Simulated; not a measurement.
# Charge state +1 of Si_C (site 2) in SiC (P6_3mc)

Wanted: the geometry of Si_C (site 2) at charge +1 in SiC (P6_3mc), and the states that it brings. We take a cell of 108 host atoms with 1 C taken out and 1 Si put in.

Program: an electronic-structure code. Level of theory: plane-wave PAW DFT, r2SCAN; relaxation and single points of a defect supercell at fixed charge in a uniform background. Results are calculated unless marked as measured.

**1. Set-up**

The cell holds 108 atoms: 55 Si and 53 C. Cell: a = 9.236 Å, b = 9.236 Å, c = 15.108 Å, α = 90.0°, β = 90.0°, γ = 120.0°. It derives from SiC (space group P6_3mc). Nearest the centre at fractional (0.667, 0.667, 0.374): Si104 at 0.00 Å, Si62 at 1.88 Å, Si98 at 1.88 Å, Si50 at 1.88 Å, Si101 at 1.89 Å, C70 at 3.08 Å, C106 at 3.08 Å, C58 at 3.08 Å. The cell carries charge +1.

The host's dielectric constants go in as inputs: (7.09, 7.09, 7.35) for the electrons alone, (10.43, 10.43, 10.95) with the ions, computed on the host (DFPT, PBEsol, on the r2SCAN cell), and a cell off the functional's own equilibrium shifts the ionic part.

The cell's shortest repeat is 9.2 Å.

The total moment is held at 1 μB.

**2. Relaxing the atoms, r2SCAN**

Random displacements of about 0.05 Å break the site symmetry at the start, so that the relaxation can reach a distorted minimum if there is one. Forces are taken at one point at (¼, ¼, ¼). The cell holds 1 electron fewer than the neutral one, with a uniform background that keeps it neutral on the whole. The electron count is odd, so at least one spin is unpaired; this run locks the moment at 1 μB.

File qp1_M1.relax/input.yaml:

```yaml
crystal:
  lattice:
    - [9.23599493, 0.0, 0.0]
    - [-4.61799746, 7.99860624, 0.0]
    - [0.0, 0.0, 15.1078644]
  atoms:
    - { symbol: Si, position: [0.11111111, 0.22222222, 0.8329854] }
    - { symbol: Si, position: [0.22222222, 0.11111111, 0.3329854] }
[... 2 atom lines left out ...]
    - { symbol: Si, position: [0.0, 0.0, 0.49972248] }
[... 2 atom lines left out ...]
    - { symbol: C, position: [0.0, 0.0, 0.37436694] }
[... 5 atom lines left out ...]
    - { symbol: Si, position: [0.22222222, 0.44444444, 0.3329854] }
[... 7 atom lines left out ...]
    - { symbol: C, position: [0.22222222, 0.44444444, 0.20799668] }
    - { symbol: C, position: [0.22222222, 0.44444444, 0.54152848] }
[... 2 atom lines left out ...]
    - { symbol: Si, position: [0.22222222, 0.77777778, 0.3329854] }
[... 1 atom line left out ...]
    - { symbol: Si, position: [0.11111111, 0.88888889, 0.16650102] }
    - { symbol: Si, position: [0.0, 0.66666667, 0.49972248] }
[... 2 atom lines left out ...]
    - { symbol: C, position: [0.0, 0.66666667, 0.37436694] }
[... 1 atom line left out ...]
    - { symbol: C, position: [0.22222222, 0.77777778, 0.20799668] }
[... 3 atom lines left out ...]
    - { symbol: Si, position: [0.55555556, 0.11111111, 0.3329854] }
[... 1 atom line left out ...]
    - { symbol: Si, position: [0.44444444, 0.22222222, 0.16650102] }
[... 9 atom lines left out ...]
    - { symbol: Si, position: [0.55555556, 0.44444444, 0.3329854] }
    - { symbol: Si, position: [0.55555556, 0.44444444, 0.66650102] }
    - { symbol: Si, position: [0.44444444, 0.55555556, 0.16650102] }
    - { symbol: Si, position: [0.33333333, 0.33333333, 0.49972248] }
[... 2 atom lines left out ...]
    - { symbol: C, position: [0.33333333, 0.33333333, 0.37436694] }
[... 1 atom line left out ...]
    - { symbol: C, position: [0.55555556, 0.44444444, 0.20799668] }
    - { symbol: C, position: [0.55555556, 0.44444444, 0.54152848] }
[... 2 atom lines left out ...]
    - { symbol: Si, position: [0.55555556, 0.77777778, 0.3329854] }
    - { symbol: Si, position: [0.55555556, 0.77777778, 0.66650102] }
    - { symbol: Si, position: [0.44444444, 0.88888889, 0.16650102] }
    - { symbol: Si, position: [0.33333333, 0.66666667, 0.49972248] }
[... 2 atom lines left out ...]
    - { symbol: C, position: [0.33333333, 0.66666667, 0.37436694] }
[... 1 atom line left out ...]
    - { symbol: C, position: [0.55555556, 0.77777778, 0.20799668] }
    - { symbol: C, position: [0.55555556, 0.77777778, 0.54152848] }
[... 2 atom lines left out ...]
    - { symbol: Si, position: [0.88888889, 0.11111111, 0.3329854] }
[... 2 atom lines left out ...]
    - { symbol: Si, position: [0.66666667, 0.0, 0.49972248] }
[... 2 atom lines left out ...]
    - { symbol: C, position: [0.66666667, 0.0, 0.37436694] }
[... 1 atom line left out ...]
    - { symbol: C, position: [0.88888889, 0.11111111, 0.20799668] }
    - { symbol: C, position: [0.88888889, 0.11111111, 0.54152848] }
[... 2 atom lines left out ...]
    - { symbol: Si, position: [0.88888889, 0.44444444, 0.3329854] }
[... 1 atom line left out ...]
    - { symbol: Si, position: [0.77777778, 0.55555556, 0.16650102] }
    - { symbol: Si, position: [0.66666667, 0.33333333, 0.49972248] }
[... 2 atom lines left out ...]
    - { symbol: C, position: [0.66666667, 0.33333333, 0.37436694] }
[... 1 atom line left out ...]
    - { symbol: C, position: [0.88888889, 0.44444444, 0.20799668] }
    - { symbol: C, position: [0.88888889, 0.44444444, 0.54152848] }
[... 2 atom lines left out ...]
    - { symbol: Si, position: [0.88888889, 0.77777778, 0.3329854] }
    - { symbol: Si, position: [0.88888889, 0.77777778, 0.66650102] }
    - { symbol: Si, position: [0.77777778, 0.88888889, 0.16650102] }
    - { symbol: Si, position: [0.66666667, 0.66666667, 0.49972248] }
[... 2 atom lines left out ...]
    - { symbol: Si, position: [0.66666667, 0.66666667, 0.37436694] }
[... 1 atom line left out ...]
    - { symbol: C, position: [0.88888889, 0.77777778, 0.20799668] }
    - { symbol: C, position: [0.88888889, 0.77777778, 0.54152848] }
    - { symbol: C, position: [0.77777778, 0.88888889, 0.04152848] }
  host:
    repeats: [3, 3, 1]
    atoms:
      - { symbol: Si, position: [0.33333333, 0.66666667, 0.8329854] }
      - { symbol: Si, position: [0.66666667, 0.33333333, 0.3329854] }
      # ... 10 more atoms of the perfect host
total_charge: 1
basis:
  ecutwfc: 500
  xc_grid: 2
hamiltonian:
  xc: r2scan
  pseudopotentials: { kind: paw, paw: { folder: soft_1 } }
kpoints:
  mp_grid: { grid: [1, 1, 1], shift: [0.25, 0.25, 0.25] }
magnetization:
  spin_polarized: true
  initial_magnetization: 1
  spin_locking: { lock_magnetization: hard }
scf:
  occupations: { method: fixed }
  max_iter: 100
output:
  forces: true
  charged_corrections:
    epsilon: [7.09, 7.09, 7.35]
    static_epsilon: [10.43, 10.43, 10.95]
    defect_position: [0.666667, 0.666667, 0.374367]
relax:
  f_tol: 0.02
  max_steps: 80
  random_displacement: { amplitude: 0.05, seed: 248 }
checkpoint:
  write: "../qp1_M1.relax.run"
  compress: false
  write_wavefunctions: true
  write_every: 100000
```

The run is started by

```bash
$ dft run input.yaml --threads 8 --pin off --max-ram 15073MiB --backend cpu --events-out ev --progress --plain --runs-dir out
```

Numbers of over 12 decimals in the logs are rounded to 6 here.

The log of the run:

```text
[... repeated set-up lines and file paths are left out, and long positions are rounded to six places ...]
Warning: This run holds its total moment fixed (magnetization.spin_locking.lock_magnetization: hard) and mixes its density by anderson or broyden (scf.mixing.algorithm, typed or taken by auto). [...]
Engine: dft, aarch64-unknown-linux-gnu
Pseudopotentials: kind: paw
Pseudopotential: Si, paw, valence charge 4, recommended cutoff 500 eV (meta_gga), soft_1/Si.paw
Pseudopotential: C, paw, valence charge 4, recommended cutoff 500 eV (meta_gga), soft_1/C.paw
Functional definition: r2SCAN
  parameter k0 = 0.174
  parameter k1 = 0.065
  parameter a1 = 4.9479
  exchange = r2scan_x(k0 = k0, k1 = k1, a1 = a1)
  correlation = r2scan_c
Crystal: 108 atoms, lattice volume = 1116.095 Å³
Basis set: ecut = 500 eV, 28399 PW (Γ), exchange–correlation on 144×144×240 points (8 copies of the dense FFT grid, shifted against one another)
Bands: 324, of which v1, the nominal top of the filled ones, is band 216 counted from 1 (215 counted from 0)
Symmetry: 1 space group operations
k-points: 1
Non-local potential: Si, projectors of the file, l = 0: 2, l = 1: 2, l = 2: 1
Non-local potential: C, projectors of the file, l = 0: 2, l = 1: 2, l = 2: 1
PAW form: soft (Blöchl's): semilocal exchange-correlation on the pseudo side does not see the compensation charge
PAW frozen core: Si, regenerated for the run's functional (the file was generated under x = pbe(κ = 0.804, μ = 0.219515), c = pbe(β = 0.066725))
PAW frozen core: C, regenerated for the run's functional (the file was generated under x = pbe(κ = 0.804, μ = 0.219515), c = pbe(β = 0.066725))
PAW one-centre angular grid: Si, 302 points (default); XC on 160 Gauss nodes
PAW one-centre angular grid: C, 302 points (default); XC on 219 of its mesh's 2255 points in the sphere
Initial density: superposition of atomic densities (chi_scale 0.1, normalization cell)
Starting moments: Σ|m| = 1 μB on 108 of 108 sites
Initial wavefunctions: pseudopotential atomic-orbital guess
Functional: x = r2scan, c = r2scan; τ floored in thin density (d = 2e-4 eV/Å³)
SCF iter   1: F=—  HF=-48592.755806 eV  |F-HF|=—  |Δ(HF+E_count)|=         —  Δρ=7.21e-2 (↑7.21e-2 ↓7.16e-2)  dr2=2.85e2  dr2_τ=7.34e0  dr2_m=3.51e-2  M=1.000 μB ∫|m|=1.008 μB  β_m=1.20  ethr=3.10e-3  ⟨swp⟩=5.0  Hψ=2224  notcnv=0  defer=206
preconditioner: auto → Resta (q_TF=auto, 2.328 Å⁻¹)  ε∞=3.9  [insulator: Δε(μ)=0.103 eV  Ē_g=13.656 eV  n_scr=244 (ndim 8)  ℏωp=23.1 eV  f_vac=0.000  ε∞_Penn≈3.9]
spin=Collinear: Resta preconditioning applied to the charge; magnetization (m = ρ↑ − ρ↓) channel mixes plain (no charge-response kernel on spin).
SCF iter   2: F=—  HF=-48536.675143 eV  |F-HF|=—  |Δ(HF+E_count)|=    5.61e1  Δρ=4.19e-2 (↑4.19e-2 ↓4.17e-2)  dr2=9.26e1  dr2_τ=3.96e-1  dr2_m=1.09e-2  M=1.000 μB ∫|m|=1.152 μB  β_m=1.20  ethr=3.10e-3  ⟨swp⟩=3.0  Hψ=1109  notcnv=0  defer=212  κ⁻¹=1.0e0(r=1)
SCF iter   3: F=—  HF=-48519.642945 eV  |F-HF|=—  |Δ(HF+E_count)|=    1.70e1  Δρ=1.60e-2 (↑1.60e-2 ↓1.60e-2)  dr2=8.49e0  dr2_τ=3.55e-2  dr2_m=6.53e-3  M=1.000 μB ∫|m|=1.289 μB  β_m=1.20  ethr=3.10e-3  ⟨swp⟩=3.0  Hψ=891  notcnv=0  defer=211  κ⁻¹=6.3e-2(r=2)
SCF iter   4: F=—  HF=-48520.299311 eV  |F-HF|=—  |Δ(HF+E_count)|=   6.56e-1  Δρ=1.04e-2 (↑1.04e-2 ↓1.03e-2)  dr2=2.82e0  dr2_τ=1.46e-2  dr2_m=6.21e-4  M=1.000 μB ∫|m|=1.225 μB  β_m=1.20  ethr=1.97e-3  ⟨swp⟩=3.0  Hψ=998  notcnv=0  defer=212  κ⁻¹=5.4e-3(r=3)
SCF iter   5: F=—  HF=-48520.714881 eV  |F-HF|=—  |Δ(HF+E_count)|=   4.16e-1  Δρ=2.68e-3 (↑2.38e-3 ↓2.68e-3)  dr2=3.41e-1  dr2_τ=1.32e-3  dr2_m=2.89e-3  M=1.000 μB ∫|m|=1.176 μB  β_m=1.20  ethr=6.54e-4  ⟨swp⟩=4.0  Hψ=777  notcnv=0  defer=212  κ⁻¹=3.2e-4(r=4)
SCF iter   6: F=—  HF=-48520.724858 eV  |F-HF|=—  |Δ(HF+E_count)|=   9.98e-3  Δρ=1.33e-3 (↑1.18e-3 ↓1.33e-3)  dr2=5.70e-2  dr2_τ=6.16e-4  dr2_m=6.44e-3  M=1.000 μB ∫|m|=1.192 μB  β_m=1.20  ethr=7.92e-5  ⟨swp⟩=4.0  Hψ=777  notcnv=0  defer=213  κ⁻¹=1.9e-4(r=5)
SCF iter   7: F=—  HF=-48520.741687 eV  |F-HF|=—  |Δ(HF+E_count)|=   1.68e-2  Δρ=7.02e-4 (↑5.73e-4 ↓7.02e-4)  dr2=2.26e-2  dr2_τ=1.13e-4  dr2_m=7.05e-4  M=1.000 μB ∫|m|=1.182 μB  β_m=1.20  ethr=1.32e-5  ⟨swp⟩=3.0  Hψ=774  notcnv=0  defer=213  κ⁻¹=4.9e-5(r=6)
SCF iter   8: F=—  HF=-48520.742707 eV  |F-HF|=—  |Δ(HF+E_count)|=   1.02e-3  Δρ=4.24e-4 (↑4.09e-4 ↓4.24e-4)  dr2=5.99e-3  dr2_τ=3.92e-5  dr2_m=8.83e-5  M=1.000 μB ∫|m|=1.183 μB  β_m=1.20  ethr=5.25e-6  ⟨swp⟩=3.5  Hψ=775  notcnv=0  defer=213  κ⁻¹=1.9e-5(r=7)
SCF iter   9: F=—  HF=-48520.743369 eV  |F-HF|=—  |Δ(HF+E_count)|=   6.63e-4  Δρ=1.60e-4 (↑1.59e-4 ↓1.60e-4)  dr2=7.24e-4  dr2_τ=4.18e-6  dr2_m=8.53e-6  M=1.000 μB ∫|m|=1.188 μB  β_m=1.20  ethr=1.39e-6  ⟨swp⟩=2.0  Hψ=985  notcnv=0  defer=213  κ⁻¹=2.3e-6(r=8)
SCF iter  10: F=—  HF=-48520.743613 eV  |F-HF|=—  |Δ(HF+E_count)|=   2.44e-4  Δρ=7.93e-5 (↑7.74e-5 ↓7.93e-5)  dr2=2.09e-4  dr2_τ=1.48e-6  dr2_m=3.17e-6  M=1.000 μB ∫|m|=1.184 μB  β_m=1.20  ethr=1.68e-7  ⟨swp⟩=2.0  Hψ=767  notcnv=0  defer=213  κ⁻¹=1.9e-6(r=8)
SCF iter  11: F=—  HF=-48520.743692 eV  |F-HF|=—  |Δ(HF+E_count)|=   7.87e-5  Δρ=2.38e-5 (↑2.12e-5 ↓2.38e-5)  dr2=1.97e-5  dr2_τ=1.47e-7  dr2_m=1.18e-6  M=1.000 μB ∫|m|=1.183 μB  β_m=1.20  ethr=4.85e-8  ⟨swp⟩=3.0  Hψ=873  notcnv=0  defer=213  κ⁻¹=4.0e-6(r=8)
SCF iter  12: F=—  HF=-48520.743697 eV  |F-HF|=—  |Δ(HF+E_count)|=   5.05e-6  Δρ=1.08e-5 (↑1.08e-5 ↓1.08e-5)  dr2=4.59e-6  dr2_τ=2.14e-8  dr2_m=5.54e-8  M=1.000 μB ∫|m|=1.184 μB  β_m=1.20  ethr=2.32e-9  ⟨swp⟩=4.0  Hψ=1843  notcnv=0  κ⁻¹=1.6e-6(r=8)
SCF iter  13: F=-48520.743697 eV  HF=-48520.743697 eV  |F-HF|=1.31e-7  |Δ(HF+E_count)|=   1.92e-7  Δρ=5.29e-6 (↑5.29e-6 ↓5.19e-6)  dr2=8.22e-7  dr2_τ=6.71e-9  dr2_m=2.95e-8  M=1.000 μB ∫|m|=1.184 μB  ethr=1.07e-9  ⟨swp⟩=3.0  Hψ=1452  notcnv=0
SCF 1 converged in 13 iterations: F = -48520.743697 eV  dr2 = 8.22e-7
  greatest PAW one-centre occupation: 0.777 electrons in one spin orbital (limit 2), on the Si atom at site 103 (counted from 0), in its partial waves of l = 0
relax step   1: F+E_penalty+E_count = -48520.74369683 eV  Δ(F+E_penalty+E_count) = +0.000e0 eV  max|allowed force component| = 1.199e1 eV/Å  Δτ_max = 0.0000 Å  (13 SCF iters, dr2 threshold 1.00e-5 eV, accepted)
[... the SCF cycles and remarks between the steps are left out from here to the last step ...]
relax step   2: F+E_penalty+E_count = -48527.30226868 eV  Δ(F+E_penalty+E_count) = -6.559e0 eV  max|allowed force component| = 2.495e0 eV/Å  Δτ_max = 0.1950 Å  (10 SCF iters, dr2 threshold 1.00e-4 eV, accepted)
[...]
SCF iter   1: F=—  HF=-48528.952056 eV  |F-HF|=—  |Δ(HF+E_count)|=         —  Δρ=2.86e-5 (↑2.48e-5 ↓2.86e-5)  dr2=3.16e-5  dr2_τ=5.12e-6  dr2_m=4.07e-7  M=1.000 μB ∫|m|=1.129 μB  β_m=1.20  ethr=7.76e-8  ⟨swp⟩=4.0  Hψ=1231  notcnv=0  defer=213
SCF iter   2: F=—  HF=-48528.951607 eV  |F-HF|=—  |Δ(HF+E_count)|=   4.49e-4  Δρ=2.10e-5 (↑1.89e-5 ↓2.10e-5)  dr2=1.72e-5  dr2_τ=1.98e-8  dr2_m=6.72e-8  M=1.000 μB ∫|m|=1.129 μB  β_m=1.20  ethr=7.32e-9  ⟨swp⟩=2.0  Hψ=989  notcnv=0  defer=206  κ⁻¹=1.0e0(r=1)
SCF iter   3: F=—  HF=-48528.951604 eV  |F-HF|=—  |Δ(HF+E_count)|=   2.40e-6  Δρ=1.00e-5 (↑1.00e-5 ↓9.88e-6)  dr2=4.19e-6  dr2_τ=7.42e-9  dr2_m=2.28e-9  M=1.000 μB ∫|m|=1.129 μB  β_m=1.20  ethr=3.99e-9  ⟨swp⟩=2.0  Hψ=767  notcnv=0  defer=206  κ⁻¹=2.6e-1(r=2)
SCF iter   4: F=—  HF=-48528.951604 eV  |F-HF|=—  |Δ(HF+E_count)|=   5.46e-7  Δρ=4.02e-6 (↑4.02e-6 ↓3.26e-6)  dr2=6.43e-7  dr2_τ=1.58e-9  dr2_m=1.13e-8  M=1.000 μB ∫|m|=1.129 μB  β_m=1.20  ethr=9.72e-10  ⟨swp⟩=2.0  Hψ=767  notcnv=0  defer=206  κ⁻¹=2.1e-2(r=3)
SCF iter   5: F=—  HF=-48528.951604 eV  |F-HF|=—  |Δ(HF+E_count)|=   7.09e-8  Δρ=1.57e-6 (↑1.57e-6 ↓1.54e-6)  dr2=1.09e-7  dr2_τ=3.69e-10  dr2_m=3.11e-10  M=1.000 μB ∫|m|=1.129 μB  β_m=1.20  ethr=1.49e-10  ⟨swp⟩=2.5  Hψ=806  notcnv=0  defer=206  κ⁻¹=1.4e-3(r=4)
SCF iter   6: F=-48528.951604 eV  HF=-48528.951604 eV  |F-HF|=3.46e-9  |Δ(HF+E_count)|=   9.58e-9  Δρ=6.61e-7 (↑6.58e-7 ↓6.61e-7)  dr2=1.41e-8  dr2_τ=7.78e-11  dr2_m=1.93e-10  M=1.000 μB ∫|m|=1.129 μB  ethr=2.32e-11  ⟨swp⟩=4.0  Hψ=1830  notcnv=0
SCF 8 converged in 6 iterations: F = -48528.951604 eV  dr2 = 1.41e-8
relax step   8: F+E_penalty+E_count = -48528.95160400 eV  Δ(F+E_penalty+E_count) = -5.448e-5 eV  max|allowed force component| = 5.294e-3 eV/Å  Δτ_max = 0.0008 Å  (6 SCF iters, accepted)
NSCF: frozen V_eff on 1 k-points
the band table was solved once a step of the walk had ended and its energy, with any forces and stress, was formed, with the checks that follow a solve (3393 applications of the Hamiltonian). They found nothing against the state; [...]
iter 1 solved again at ethr=3.27e-12 eV; its pass at ethr=3.10e-3 eV (dr2=1.41e-8 eV) is discarded
SCF iter   1: F=—  HF=-48528.951604 eV  |F-HF|=—  |Δ(HF+E_count)|=         —  Δρ=6.61e-7 (↑6.58e-7 ↓6.61e-7)  dr2=1.41e-8  dr2_τ=7.78e-11  dr2_m=1.93e-10  M=1.000 μB ∫|m|=1.129 μB  β_m=1.20  ethr=3.27e-12  ⟨swp⟩=1.0  Hψ=1800  notcnv=0
SCF iter   2: F=-48528.951604 eV  HF=-48528.951604 eV  |F-HF|=2.60e-9  |Δ(HF+E_count)|=   2.82e-9  Δρ=4.89e-7 (↑4.89e-7 ↓4.89e-7)  dr2=7.71e-9  dr2_τ=3.38e-11  dr2_m=4.10e-11  M=1.000 μB ∫|m|=1.129 μB  ethr=3.27e-12  ⟨swp⟩=3.0  Hψ=1411  notcnv=0
SCF 9 converged in 2 iterations: F = -48528.951604 eV  dr2 = 7.71e-9
NSCF: frozen V_eff on 1 k-points
the band table was solved once a step of the walk had ended and its energy, with any forces and stress, was formed, with the checks that follow a solve (2094 applications of the Hamiltonian). They found nothing against the state; [...]
SCF converged after 2 iterations
Stability not checked: this state was not tested for a lower state beside it, because the mixer in use, unlike msr1, does not test its closes by its own steps (another_mixer; see scf.mixing.algorithm and scf.lower_state_search)
Magnetization: 1.0000 μB (216.0000 up, 215.0000 down)
Absolute magnetization: 1.1324 μB (∫|ρ↑−ρ↓|, with the PAW one-centre terms)
Spin contamination: 0.0039 ħ² per cell (⟨S²⟩ above its minimum at these occupations)
Per-site moments (μB) at R_I (Å): [(-1.9714406817135346e-5, 0.775637), (0.00154537, 0.764281), (-2.613501654112299e-6, 0.775372), [... 105 left out ...]
Free energy (F): -48528.951604 eV
Harris-Foulkes:  -48528.951604 eV  (|F-HF|=2.60e-9)
Internal energy: -48528.951604 eV  (E = F + TS)
E sigma→0 (E₀):  -48528.951604 eV
Fermi energy:    9.444361 (↑ 9.408067, ↓ 9.444361) eV
--- Per-component energies (eV) ---
  E_band       = 1394.115744
  E_kinetic    = 7168.734508
  E_local      = -5102.805408  (includes V_loc(G=0)·N_el)
  E_nonlocal   = 2385.670664
  E_hartree    = 1747.001569
  E_xc         = -5482.420924
  E_vxc        = -6346.259257  (∫ρ·V_xc dr)
  E_paw        = -33892.415708  (= ΣΔE_a)
  E_vpaw       = -499.531858  (= ΣTr[D̂ρ^β])
  E_aug_tail   = 0.000817  (compensation charges beyond the density's cutoff)
  E_vtau       = 294.303356  (kinetic-family band-sum trace: ∫τ·v_τ [+ j·A + Jᵃ·Aᵃ] dr)
  E_ewald      = -15347.200286
  E_core_change = -5.516836  (= ΣΔE_core)
  E_smearing   = -0.000000  (= −TS)
  E_closure    = -0.000000  (closes the sum)
  E_deformation_potential = 18.196918  (in the stress; not in F)
  Σ components = -48528.951604   (vs F -48528.951604, Δ=0.00e0)
--- Forces (eV/Å), atoms counted from 1 ---
  atom   1  Si    -0.00050426    -0.00019269    -0.00112951
  atom   2  Si     0.00045040     0.00041206     0.00074855
  [... 47 atoms left out ...]
  atom  50  Si     0.00229834     0.00489947    -0.00037060
  [... 7 atoms left out ...]
  atom  58  C     -0.00026438    -0.00090242    -0.00230717
  [... 3 atoms left out ...]
  atom  62  Si    -0.00232660    -0.00050022     0.00421670
  [... 5 atoms left out ...]
  atom  68  C      0.00181409     0.00091729    -0.00151671
  [... 1 atom left out ...]
  atom  70  C      0.00369559    -0.00131768    -0.00020840
  [... 9 atoms left out ...]
  atom  80  C      0.00153126    -0.00117904    -0.00168237
  [... 17 atoms left out ...]
  atom  98  Si    -0.00213516    -0.00258407    -0.00122058
  [... 2 atoms left out ...]
  atom 101  Si    -0.00464178     0.00462403    -0.00056596
  [... 2 atoms left out ...]
  atom 104  Si     0.00088165    -0.00142298    -0.00573042
  [... 1 atom left out ...]
  atom 106  C      0.00054865     0.00086081    -0.00043360
  [... 2 atoms left out ...]
  max |Σ_I F_I| component: 4.66e-2 eV/Å
--- Charged-cell corrections in eV (Makov–Payne, q = +1.000 e, ε = [10.430, 10.430, 10.950]) ---
  F (periodic)     = -48528.951604  (uncorrected; the corrections below are reported, never added to it)
  E_corr1          = +0.166523  (monopole, q²α_M/2ε̄L, of the cell on which ε is isotropic)
  F Makov-Payne    = -48528.785081  (F + E_corr1; no measured alignment; for a localised charge, not one spread in a band: unchecked)
  no potential alignment in this run, which stands beside a crystal: run the host's input off dft write-host-input, and read the two finished runs by dft place-levels (neither reads a slab, a wire or a sheet, whose cell leaves a vacuum)
--- Band table (eV) ---
  k-point 0 ↑: bands = ["-6.4222", "-6.1121", "-5.9639", "-5.8823", [... 316 left out ...] "18.1497", "18.2008", "18.2230", "18.2442"]
  k-point 0 ↓: bands = ["-6.4059", "-6.1044", "-5.9430", "-5.8688", [... 316 left out ...] "18.1627", "18.2139", "18.2361", "18.2575"]
--- Relaxed structure (8 steps of the walk, 7 accepted, 0 SCFs on fresh bases) ---
  F+E_penalty+E_count = -48528.95160400 eV   max|allowed force component| = 5.294e-3 eV/Å
  atoms:
    - { symbol: Si, position: [0.111174, 0.221449, 0.832751] }
    - { symbol: Si, position: [0.221379, 0.111219, 0.332054] }
    [... 47 atoms left out ...]
    - { symbol: Si, position: [0.535594, 0.414033, 0.324809] }
    [... 7 atoms left out ...]
    - { symbol: C, position: [0.551747, 0.439259, 0.202886] }
    [... 3 atoms left out ...]
    - { symbol: Si, position: [0.538056, 0.794458, 0.323761] }
    [... 5 atoms left out ...]
    - { symbol: C, position: [0.329091, 0.666124, 0.374811] }
    [... 1 atom left out ...]
    - { symbol: C, position: [0.553294, 0.779196, 0.203132] }
    [... 9 atoms left out ...]
    - { symbol: C, position: [0.666520, 0.003543, 0.374853] }
    [... 17 atoms left out ...]
    - { symbol: Si, position: [0.918529, 0.796934, 0.324791] }
    [... 2 atoms left out ...]
    - { symbol: Si, position: [0.666358, 0.666241, 0.519422] }
    [... 2 atoms left out ...]
    - { symbol: Si, position: [0.666975, 0.665783, 0.376300] }
    [... 1 atom left out ...]
    - { symbol: C, position: [0.893356, 0.780778, 0.202833] }
    [... 2 atoms left out ...]
```

Run time: 6 min. Hardware: 8 threads of Arm Neoverse V1, shared host; peak memory 5.4 GiB.

(Part 1 of 2 ends here.)

[Logs are printed without paths, hosts, clocks, repeated set-up lines and the standing remarks that a program may print on its own settings, such as how far it seeks lower states.]

[Hosts, paths, dates, database ids (printed as entryN), source tags and the programs' standing remarks are cut or masked in the printed files.]

[A defect's name tells the site on which it was built; relaxed atoms can leave that site.]

[For some hosts the program warned that the k-mesh of the response run may be too coarse for force constants and the static dielectric constant; such warnings are not shown here.]
